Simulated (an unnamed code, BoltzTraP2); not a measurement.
## Strain and the band edges of RbLuS2

What does a small strain do to the gap and valleys of RbLuS2?

Method: DFT PBEsol, scalar-relativistic, plane waves, PAW, in the unnamed code.

## (1) The structure

It takes space group R-3m (No. 166, trigonal). Conventional cell: a = 3.991 Å, b = 3.991 Å, c = 22.838 Å, α = 90.00°, β = 90.00°, γ = 120.00°. Nearest to Rb lie 6 S at 3.29 Å. Nearest to Lu lie 6 S at 2.72 Å. S has 3 Lu at 2.72 Å and 3 Rb at 3.29 Å nearest. Farther neighbours and most contacts between anions are not listed.

Coordinates:

```cif
data_structure
_symmetry_space_group_name_H-M 'R-3m:H'
_symmetry_Int_Tables_number 166
_cell_length_a 3.9910
_cell_length_b 3.9910
_cell_length_c 22.8380
_cell_angle_alpha 90.000
_cell_angle_beta 90.000
_cell_angle_gamma 120.000
_cell_volume 315.03
loop_
_atom_site_label
_atom_site_type_symbol
_atom_site_symmetry_multiplicity
_atom_site_Wyckoff_symbol
_atom_site_fract_x
_atom_site_fract_y
_atom_site_fract_z
_atom_site_occupancy
Rb1 Rb 3 a 0.00000 0.00000 0.00000 1
Lu1 Lu 3 b 0.33333 0.66667 0.16667 1
S1 S 6 c 0.00000 0.00000 0.23030 1
```

## (2) The cell as tabulated

The cell keeps its given size, so that the results do not carry the functional's error in volume. The ions relax in it.

The input, input.yaml:

```yaml
crystal:
  lattice:
    - [1.9955, 1.152102, 7.612667]
    - [-1.9955, 1.152102, 7.612667]
    - [0.0, -2.304205, 7.612667]
  atoms:
    - { symbol: Rb, position: [1.0, 0.0, 0.0] }
    - { symbol: Lu, position: [0.5, 0.5, 0.5] }
    - { symbol: S, position: [0.2303, 0.2303, 0.2303] }
    - { symbol: S, position: [0.7697, 0.7697, 0.7697] }
kpoints:
  mp_grid: { grid: [9, 9, 9] }
hamiltonian:
  xc: pbesol
scf:
  occupations: { method: gaussian, width: 0.02 }
output:
  forces: true
  stress: true
  eigenvalues: true
  populations: true
relax:
  adjacent_minimum: "off"
  f_tol: 0.001
  max_steps: 60
```

Run with:

```sh
dft run input.yaml --threads 2 --pin off --max-ram 5120MiB --backend cpu --events-out ev --progress --plain --runs-dir out
```

Numbers of over 12 decimals in the logs are rounded to 6 here.

Log:

```text
[...]
atoms:
    - { symbol: Rb, position: [1.0, -5.551115123125783e-17, 0.0] }
    - { symbol: Lu, position: [0.5, 0.5, 0.5] }
    - { symbol: S, position: [0.229271, 0.229271, 0.229271] }
    - { symbol: S, position: [0.770729, 0.770729, 0.770729] }
--- Löwdin populations: 4 sites ---
  site symbol       q [e]
     0     Rb      8.2466
     1     Lu     24.4170
     2      S      6.5935
     3      S      6.5935
  spilling = 0.003247 (of n_electrons = 46.000000)
[key lines of the parts left out:]
SCF converged after 4 iterations
Free energy (F): -19605.665707 eV
Fermi energy:    8.117467 eV
P = ⅓ Tr σ = -1.7171 GPa (-17.171 kbar)
```

It took 31 s on 2 threads of Intel Xeon Platinum 8259CL at 2.50GHz (Skylake/Cascade Lake), shared host; peak memory 0.6 GiB; 61 s of CPU time.

Relaxation path:

```csv
step,energy less that of the first step (eV),largest force component (eV/Å)
1,0.0000,0.1990
2,0.0005,0.2096
3,-0.0047,0.0014
4,-0.0047,0.0014
5,-0.0047,0.0000
```

Relaxation step 2 was tried and not accepted.

The run keeps the 12 symmetry operations that it works with, so distortions that break them were not tested.

The atoms that moved most (Å):

| atom | dx | dy | dz | length |
| --- | --- | --- | --- | --- |
| S4 | 0.000 | 0.000 | 0.023 | 0.023 |
| S3 | 0.000 | 0.000 | -0.023 | 0.023 |

The relaxed structure:

```xyz
4
Lattice="1.9955 1.1521 7.6127 -1.9955 1.1521 7.6127 0.0000 -2.3042 7.6127" Properties=species:S:1:pos:R:3 pbc="T T T"
Rb    1.9955    1.1521    7.6127
Lu    0.0000    0.0000   11.4190
S     0.0000    0.0000    5.2361
S     0.0000    0.0000   17.6019
```

This step gave:

```yaml
free_energy: -19605.6657 eV
pressure: -1.717 GPa
energy_per_atom: -4901.4164 eV
volume_per_atom: 26.25 Å³
vbm_k: 0, 0, 0
cbm_k: 0.1111, -0.4444, -0.4444
gap_on_the_ground_state_mesh: 2.228 eV
direct_gap_on_the_ground_state_mesh: 2.960 eV
```

First to last step the energy falls by 0.005 eV; the largest move, 0.023 Å, is that of S4 and 1 other atom alike.

## (3) Effective masses

Central differences along 13 directions give the curvature at each extremum. Two step lengths are used, which the caption names.

The input, input.yaml:

```yaml
crystal:
  lattice:
    - [1.9954998884, 1.1521022311, 7.6126670252]
    - [-1.9954998884, 1.1521022311, 7.6126670252]
    - [0.0, -2.3042049622, 7.6126669496]
  atoms:
    - { symbol: Rb, position: [1.0, 0.0, 0.0] }
    - { symbol: Lu, position: [0.5, 0.5, 0.5] }
    - { symbol: S, position: [0.2292711957, 0.2292711957, 0.2292711957] }
    - { symbol: S, position: [0.7707288043, 0.7707288043, 0.7707288043] }
kpoints:
  mp_grid: { grid: [9, 9, 9] }
hamiltonian:
  xc: pbesol
scf:
  occupations: { method: gaussian, width: 0.01 }
  n_extra_bands: 10
output:
  eigenvalues: true
  eigenstates:
    kpoints:
      - [0.0, -0.5, -0.5]
      - [0.002540749, -0.502540749, -0.5]
      - [0.001466902, -0.498533098, -0.502933805]
      - [0.009692749, -0.490307251, -0.490307251]
      - [0.002833838, -0.500759325, -0.502074513]
      - [0.000759325, -0.502833838, -0.497925487]
      - [0.008650389, -0.494942773, -0.493146192]
      - [-0.005057227, -0.508650389, -0.506853808]
      [... 151 more points cut here ...]
checkpoint:
  read: start.run
  write: ck
  compress: false
  write_wavefunctions: false
  write_every: 100000
```

Log:

```text
Warning: checkpoint.read: basis.xc_grid differs: saved 2, current 1 (points along each axis for each point of the dense box; where the key is left out runs that use forces, runs that use the stress, dielectric runs by a finite field, finite-displacement phonons, runs of phonons.displacement_patterns under a GGA or a meta-GGA, phonons by method: dfpt, dielectric runs by the response, runs on support functions, runs on [...]
[...]
--- Band table (eV; the first three rows and the last of 85) ---
  k-point 0: bands = [... 19 lower, 5.2423, 6.7455, 7.0035, 7.0035, 10.0419, 10.5916, 10.6515, 10.6515, ... 6 higher]
  k-point 1: bands = [... 19 lower, 5.2893, 6.4124, 6.7610, 6.8375, 10.3591, 10.4693, 10.9281, 11.1080, ... 6 higher]
  k-point 2: bands = [... 19 lower, 5.3989, 5.4793, 6.4968, 6.6687, 10.1256, 10.9958, 11.5268, 11.7983, ... 6 higher]
  k-point 84: bands = [... 19 lower, 5.3175, 6.2814, 6.4794, 6.7776, 10.3153, 10.9632, 10.9859, 11.3798, ... 6 higher]
[key lines of the parts left out:]
SCF converged after 2 iterations
Free energy (F): -19605.665760 eV
Fermi energy:    8.117544 eV
```

Wall time 16 s (2 threads); peak memory 0.58 GiB; 31 s of CPU time.

This step gave:

| Property | Result |
| --- | --- |
| free energy | -19605.6658 eV |
| gap | 2.197 eV |
| least direct gap at the extrema | 2.989 eV |

Principal masses from central differences at 0.008 and 0.03 1/Å; none where several bands meet, where no mass tensor could be fitted or where the gap at the point is too small for a parabola. Band extrema:

| band | point | k1 | k2 | k3 | valleys in the zone | degeneracy | E - E_VBM (eV) | direct gap there (eV) | m1 (m_e) | m2 (m_e) | m3 (m_e) | DOS mass of one valley (m_e) | conductivity mass (m_e) | non-parabolicity (1/eV) |
| --- | --- | --- | --- | --- | --- | --- | --- | --- | --- | --- | --- | --- | --- | --- |
| conduction | F | 0 | -0.5 | -0.5 | 3 | 1 | 2.197 | 2.989 | 0.294 | 0.496 | 1.73 | 0.632 | 0.5 | - |
| conduction | Γ | 0 | 0 | 0 | 1 | 1 | 3.038 | 3.038 | 0.27 | 0.388 | 0.388 | 0.344 | 0.338 | - |
| valence | Γ | 0 | 0 | 0 | 1 | 2 | 0 | 3.038 | - | - | - | - | - | - |

The refined gap is 2.197 eV, 31 meV under the value on the ground-state mesh, which misses an extremum. Spin–orbit coupling is left out, and with these heavy atoms it can move the edges and change the masses.

## (4) Strained cell: uniform, +0.5 %

Uniform scaling of the cell gives the volume potentials and the stiffness against it.

The cell differs from the one that the last finished run ended in (a 7.954 → 7.994 Å, b 7.954 → 7.994 Å, c 7.954 → 7.994 Å).

The input, input.yaml:

```yaml
crystal:
  lattice:
    - [2.0054773879, 1.1578627422, 7.6507303603]
    - [-2.0054773879, 1.1578627422, 7.6507303603]
    - [0.0, -2.315725987, 7.6507302843]
  atoms:
    - { symbol: Rb, position: [1.0, 0.0, 0.0] }
    - { symbol: Lu, position: [0.5, 0.5, 0.5] }
    - { symbol: S, position: [0.2292711957, 0.2292711957, 0.2292711957] }
    - { symbol: S, position: [0.7707288043, 0.7707288043, 0.7707288043] }
kpoints:
  mp_grid: { grid: [6, 6, 6] }
hamiltonian:
  xc: pbesol
scf:
  occupations: { method: gaussian, width: 0.01 }
  n_extra_bands: 8
output:
  forces: true
  stress: true
  eigenvalues: true
  eigenstates:
    kpoints: [[0.0, 0.5, 0.5], [0.5, 0.0, 0.5], [0.5, 0.5, 0.0], [0.0, 0.0, 0.0]]
  write_potential: true
  volumetric_format: npy
relax:
  adjacent_minimum: "off"
  f_tol: 0.002
  max_steps: 30
```

Log:

```text
[...]
Crystal: 4 atoms, lattice volume = 106.593 Å³
Basis set: ecut = 420 eV, 2077 PW (Γ), FFT grids on a1−a2, a2, −a2+a3, exchange–correlation on 54×108×54 points (8 copies of the dense FFT grid, shifted against one another)
Bands: 31, of which v1, the nominal top of the filled ones, is band 23 counted from 1 (22 counted from 0)
Symmetry: 12 space group operations
[...]
--- Relaxed structure (4 steps of the walk, 3 accepted, 0 SCFs on fresh bases) ---
  F+E_penalty+E_count = -19605.64408840 eV   max|allowed force component| = 1.922e-4 eV/Å
  atoms:
    - { symbol: Rb, position: [1.0, 0.0, 0.0] }
    - { symbol: Lu, position: [0.5, 0.5, 0.500000] }
    - { symbol: S, position: [0.228871, 0.228871, 0.228871] }
    - { symbol: S, position: [0.771129, 0.771129, 0.771129] }
[key lines of the parts left out:]
SCF converged after 4 iterations
Free energy (F): -19605.644088 eV
Fermi energy:    7.953100 eV
P = ⅓ Tr σ = -2.2968 GPa (-22.968 kbar)
```

Wall time 17 s (2 threads); peak memory 0.5 GiB; 32 s of CPU time.

Relaxation path:

```csv
step,energy less that of the first step (eV),largest force component (eV/Å)
1,0.0000,0.0759
2,0.0000,0.0765
3,-0.0007,0.0002
4,-0.0007,0.0002
```

Relaxation step 2 was tried and not accepted.

The run keeps the 12 symmetry operations that it works with, so distortions that break them were not tested.

The relaxed structure:

```
Rb Lu S
1.0
     2.00548    1.15786    7.65073
    -2.00548    1.15786    7.65073
     0.00000   -2.31573    7.65073
Rb Lu S
1 1 2
Direct
  0.00000 0.00000 0.00000
  0.50000 0.50000 0.50000
  0.22887 0.22887 0.22887
  0.77113 0.77113 0.77113
```

From the run's Fermi level; bands 1 to 23 are filled. Levels at the listed points:

```csv
k1,k2,k3,band 21 (eV),band 22 (eV),band 23 (eV),band 24 (eV),band 25 (eV),band 26 (eV)
0,0.5,0.5,-2.644,-1.965,-1.894,1.118,3.334,4.368
0.5,0,0.5,-2.644,-1.965,-1.894,1.118,3.334,4.368
0.5,0.5,0,-2.644,-1.965,-1.894,1.118,3.334,4.368
0,0,0,-1.371,-1.118,-1.118,1.867,2.458,2.533
```

The pressure is -2.30 GPa.

First to last step the energy falls by 0.001 eV; the largest move, 0.009 Å, is that of S3 and 1 other atom alike.

## (5) Strained cell: uniform, -0.5 %

The same strain reversed: the difference of the two runs gives the linear term.

The cell differs from the one that the last finished run ended in (a 7.994 → 7.914 Å, b 7.994 → 7.914 Å, c 7.994 → 7.914 Å).

Changes to input.yaml since step 4:

```diff
@@ -2,5 +2,5 @@
   lattice:
-    - [2.0054773879, 1.1578627422, 7.6507303603]
-    - [-2.0054773879, 1.1578627422, 7.6507303603]
-    - [0.0, -2.315725987, 7.6507302843]
+    - [1.985522389, 1.1463417199, 7.5746036901]
+    - [-1.985522389, 1.1463417199, 7.5746036901]
+    - [0.0, -2.2926839374, 7.5746036148]
   atoms:
```

Log:

```text
[...]
Crystal: 4 atoms, lattice volume = 103.443 Å³
Basis set: ecut = 420 eV, 2035 PW (Γ), FFT grids on a1−a2, a2, −a2+a3, exchange–correlation on 54×108×54 points (8 copies of the dense FFT grid, shifted against one another)
Bands: 31, of which v1, the nominal top of the filled ones, is band 23 counted from 1 (22 counted from 0)
Symmetry: 12 space group operations
[...]
--- Relaxed structure (4 steps of the walk, 3 accepted, 0 SCFs on fresh bases) ---
  F+E_penalty+E_count = -19605.67752738 eV   max|allowed force component| = 2.680e-4 eV/Å
  atoms:
    - { symbol: Rb, position: [1.0, -5.551115123125783e-17, 5.551115123125783e-17] }
    - { symbol: Lu, position: [0.5, 0.5, 0.5] }
    - { symbol: S, position: [0.229665, 0.229665, 0.229665] }
    - { symbol: S, position: [0.770335, 0.770335, 0.770335] }
[key lines of the parts left out:]
SCF converged after 4 iterations
Free energy (F): -19605.677527 eV
Fermi energy:    8.255738 eV
P = ⅓ Tr σ = -1.0708 GPa (-10.708 kbar)
```

Wall time 13 s (2 threads); peak memory 0.51 GiB.

Step by step:

| step | energy less that of the first step (eV) | largest force component (eV/Å) |
| --- | --- | --- |
| 1 | 0.0000 | 0.0783 |
| 2 | 0.0002 | 0.0866 |
| 3 | -0.0007 | 0.0003 |
| 4 | -0.0007 | 0.0003 |

Relaxation step 2 was tried and not accepted.

Forces are held to the 12 operations that the run works with; a distortion that breaks them can't arise in this run.

Final coordinates:

```cif
data_structure
_symmetry_space_group_name_H-M 'P 1'
_symmetry_Int_Tables_number 1
_cell_length_a 7.9140
_cell_length_b 7.9140
_cell_length_c 7.9140
_cell_angle_alpha 29.060
_cell_angle_beta 29.060
_cell_angle_gamma 29.060
_cell_volume 103.44
loop_
_atom_site_label
_atom_site_type_symbol
_atom_site_fract_x
_atom_site_fract_y
_atom_site_fract_z
_atom_site_occupancy
Rb1 Rb 0.00000 0.00000 0.00000 1
Lu2 Lu 0.50000 0.50000 0.50000 1
S3 S 0.22967 0.22967 0.22967 1
S4 S 0.77033 0.77033 0.77033 1
```

From the run's Fermi level; bands 1 to 23 are filled. Levels at the listed points:

| k1 | k2 | k3 | band 21 (eV) | band 22 (eV) | band 23 (eV) | band 24 (eV) | band 25 (eV) | band 26 (eV) |
| --- | --- | --- | --- | --- | --- | --- | --- | --- |
| 0 | 0.5 | 0.5 | -2.668 | -1.924 | -1.884 | 1.078 | 3.471 | 4.474 |
| 0.5 | 0 | 0.5 | -2.668 | -1.924 | -1.884 | 1.078 | 3.471 | 4.474 |
| 0.5 | 0.5 | 0 | -2.668 | -1.924 | -1.884 | 1.078 | 3.471 | 4.474 |
| 0 | 0 | 0 | -1.341 | -1.078 | -1.078 | 2.007 | 2.525 | 2.564 |

The pressure is -1.07 GPa.

## (6) Strained cell: along x, +0.5 %

A stretch along x gives the potentials and stresses for that axis.

Changes to input.yaml since step 5:

```diff
@@ -2,5 +2,5 @@
   lattice:
-    - [1.985522389, 1.1463417199, 7.5746036901]
-    - [-1.985522389, 1.1463417199, 7.5746036901]
-    - [0.0, -2.2926839374, 7.5746036148]
+    - [2.0054773879, 1.1521022311, 7.6126670252]
+    - [-2.0054773879, 1.1521022311, 7.6126670252]
+    - [0.0, -2.3042049622, 7.6126669496]
   atoms:
```

Log:

```text
[...]
Crystal: 4 atoms, lattice volume = 105.535 Å³
Basis set: ecut = 420 eV, 2065 PW (Γ), FFT grids on a1−a2, a2, −a2+a3, exchange–correlation on 54×108×54 points (8 copies of the dense FFT grid, shifted against one another)
Bands: 31, of which v1, the nominal top of the filled ones, is band 23 counted from 1 (22 counted from 0)
Symmetry: 4 space group operations
[...]
--- Relaxed structure (4 steps of the walk, 4 accepted, 0 SCFs on fresh bases) ---
  F+E_penalty+E_count = -19605.65721244 eV   max|allowed force component| = 7.237e-4 eV/Å
  atoms:
    - { symbol: Rb, position: [1.0, -1.1102230246251565e-16, -5.551115123125783e-17] }
    - { symbol: Lu, position: [0.5, 0.5, 0.5] }
    - { symbol: S, position: [0.228994, 0.228994, 0.229449] }
    - { symbol: S, position: [0.771006, 0.771006, 0.770551] }
[key lines of the parts left out:]
SCF converged after 4 iterations
Free energy (F): -19605.657212 eV
Fermi energy:    8.052172 eV
P = ⅓ Tr σ = -1.9108 GPa (-19.108 kbar)
```

It took 24 s on 2 threads; peak memory 0.58 GiB; 47 s of CPU time.

Hardly anything moved in the relaxation; the energy changed by under 0.2 meV an atom.

From the run's Fermi level; bands 1 to 23 are filled. Levels at the listed points:

| k1 | k2 | k3 | band 21 (eV) | band 22 (eV) | band 23 (eV) | band 24 (eV) | band 25 (eV) | band 26 (eV) |
| --- | --- | --- | --- | --- | --- | --- | --- | --- |
| 0 | 0.5 | 0.5 | -2.648 | -1.95 | -1.891 | 1.106 | 3.373 | 4.394 |
| 0.5 | 0 | 0.5 | -2.648 | -1.95 | -1.891 | 1.106 | 3.373 | 4.394 |
| 0.5 | 0.5 | 0 | -2.671 | -1.977 | -1.884 | 1.101 | 3.376 | 4.397 |
| 0 | 0 | 0 | -1.358 | -1.121 | -1.101 | 1.929 | 2.47 | 2.518 |

## (7) Strained cell: along x, -0.5 %

The opposite sign, so that central differences cancel the even orders.

Changes to input.yaml since step 6:

```diff
@@ -2,4 +2,4 @@
   lattice:
-    - [2.0054773879, 1.1521022311, 7.6126670252]
-    - [-2.0054773879, 1.1521022311, 7.6126670252]
+    - [1.985522389, 1.1521022311, 7.6126670252]
+    - [-1.985522389, 1.1521022311, 7.6126670252]
     - [0.0, -2.3042049622, 7.6126669496]
```

Log:

```text
[...]
Crystal: 4 atoms, lattice volume = 104.485 Å³
Basis set: ecut = 420 eV, 2045 PW (Γ), FFT grids on a1−a2, a2, −a2+a3, exchange–correlation on 54×108×54 points (8 copies of the dense FFT grid, shifted against one another)
Bands: 31, of which v1, the nominal top of the filled ones, is band 23 counted from 1 (22 counted from 0)
Symmetry: 4 space group operations
[...]
--- Relaxed structure (4 steps of the walk, 3 accepted, 0 SCFs on fresh bases) ---
  F+E_penalty+E_count = -19605.66920043 eV   max|allowed force component| = 1.000e-3 eV/Å
  atoms:
    - { symbol: Rb, position: [1.0, 0.0, 0.0] }
    - { symbol: Lu, position: [0.5, 0.5, 0.5] }
    - { symbol: S, position: [0.229542, 0.229542, 0.229086] }
    - { symbol: S, position: [0.770458, 0.770458, 0.770914] }
[key lines of the parts left out:]
SCF converged after 4 iterations
Free energy (F): -19605.669200 eV
Fermi energy:    8.161951 eV
P = ⅓ Tr σ = -1.4951 GPa (-14.951 kbar)
```

Wall time 22 s (2 threads); peak memory 0.57 GiB.

No atom moved by 0.005 Å in the relaxation.

From the run's Fermi level; bands 1 to 23 are filled. Levels at the listed points:

| k1 | k2 | k3 | band 21 (eV) | band 22 (eV) | band 23 (eV) | band 24 (eV) | band 25 (eV) | band 26 (eV) |
| --- | --- | --- | --- | --- | --- | --- | --- | --- |
| 0 | 0.5 | 0.5 | -2.671 | -1.948 | -1.897 | 1.083 | 3.422 | 4.428 |
| 0.5 | 0 | 0.5 | -2.671 | -1.948 | -1.897 | 1.083 | 3.422 | 4.428 |
| 0.5 | 0.5 | 0 | -2.648 | -1.92 | -1.904 | 1.087 | 3.42 | 4.438 |
| 0 | 0 | 0 | -1.363 | -1.103 | -1.082 | 1.94 | 2.497 | 2.538 |

## (8) Strained cell: along z, +0.5 %

A stretch along z gives the potentials and stresses for that axis.

The cell differs from the one that the last finished run ended in (a 7.951 → 7.990 Å, b 7.951 → 7.990 Å, c 7.954 → 7.990 Å).

Changes to input.yaml since step 7:

```diff
@@ -2,5 +2,5 @@
   lattice:
-    - [1.985522389, 1.1521022311, 7.6126670252]
-    - [-1.985522389, 1.1521022311, 7.6126670252]
-    - [0.0, -2.3042049622, 7.6126669496]
+    - [1.9954998884, 1.1521022311, 7.6507303603]
+    - [-1.9954998884, 1.1521022311, 7.6507303603]
+    - [0.0, -2.3042049622, 7.6507302843]
   atoms:
```

Log:

```text
[...]
Crystal: 4 atoms, lattice volume = 105.535 Å³
Basis set: ecut = 420 eV, 2077 PW (Γ), FFT grids on a1−a2, a2, −a2+a3, exchange–correlation on 54×108×54 points (8 copies of the dense FFT grid, shifted against one another)
Bands: 31, of which v1, the nominal top of the filled ones, is band 23 counted from 1 (22 counted from 0)
Symmetry: 12 space group operations
[...]
--- Relaxed structure (4 steps of the walk, 3 accepted, 0 SCFs on fresh bases) ---
  F+E_penalty+E_count = -19605.65847688 eV   max|allowed force component| = 3.245e-5 eV/Å
  atoms:
    - { symbol: Rb, position: [1.000000, 5.551115123125783e-17, 5.551115123125783e-17] }
    - { symbol: Lu, position: [0.5, 0.5, 0.5] }
    - { symbol: S, position: [0.229118, 0.229118, 0.229118] }
    - { symbol: S, position: [0.770882, 0.770882, 0.770882] }
[key lines of the parts left out:]
SCF converged after 4 iterations
Free energy (F): -19605.658477 eV
Fermi energy:    8.060562 eV
P = ⅓ Tr σ = -1.9004 GPa (-19.004 kbar)
```

It took 13 s on 2 threads; peak memory 0.5 GiB; 25 s of CPU time.

From the run's Fermi level; bands 1 to 23 are filled. Levels at the listed points:

```csv
k1,k2,k3,band 21 (eV),band 22 (eV),band 23 (eV),band 24 (eV),band 25 (eV),band 26 (eV)
0,0.5,0.5,-2.65,-1.944,-1.904,1.099,3.381,4.398
0.5,0,0.5,-2.65,-1.944,-1.904,1.099,3.381,4.398
0.5,0.5,0,-2.65,-1.944,-1.904,1.099,3.381,4.398
0,0,0,-1.376,-1.099,-1.099,1.881,2.485,2.551
```

(Part 1 of 2 ends here.)

[Launcher and loader lines and one remark on files are left out of these logs.]

[Logs are printed without paths, hosts, clocks, repeated set-up lines and the standing remarks that a program may print on its own settings, such as how far it seeks lower states.]

[Hosts, paths, dates, database ids (printed as entryN), source tags and the programs' standing remarks are cut or masked in the printed files.]
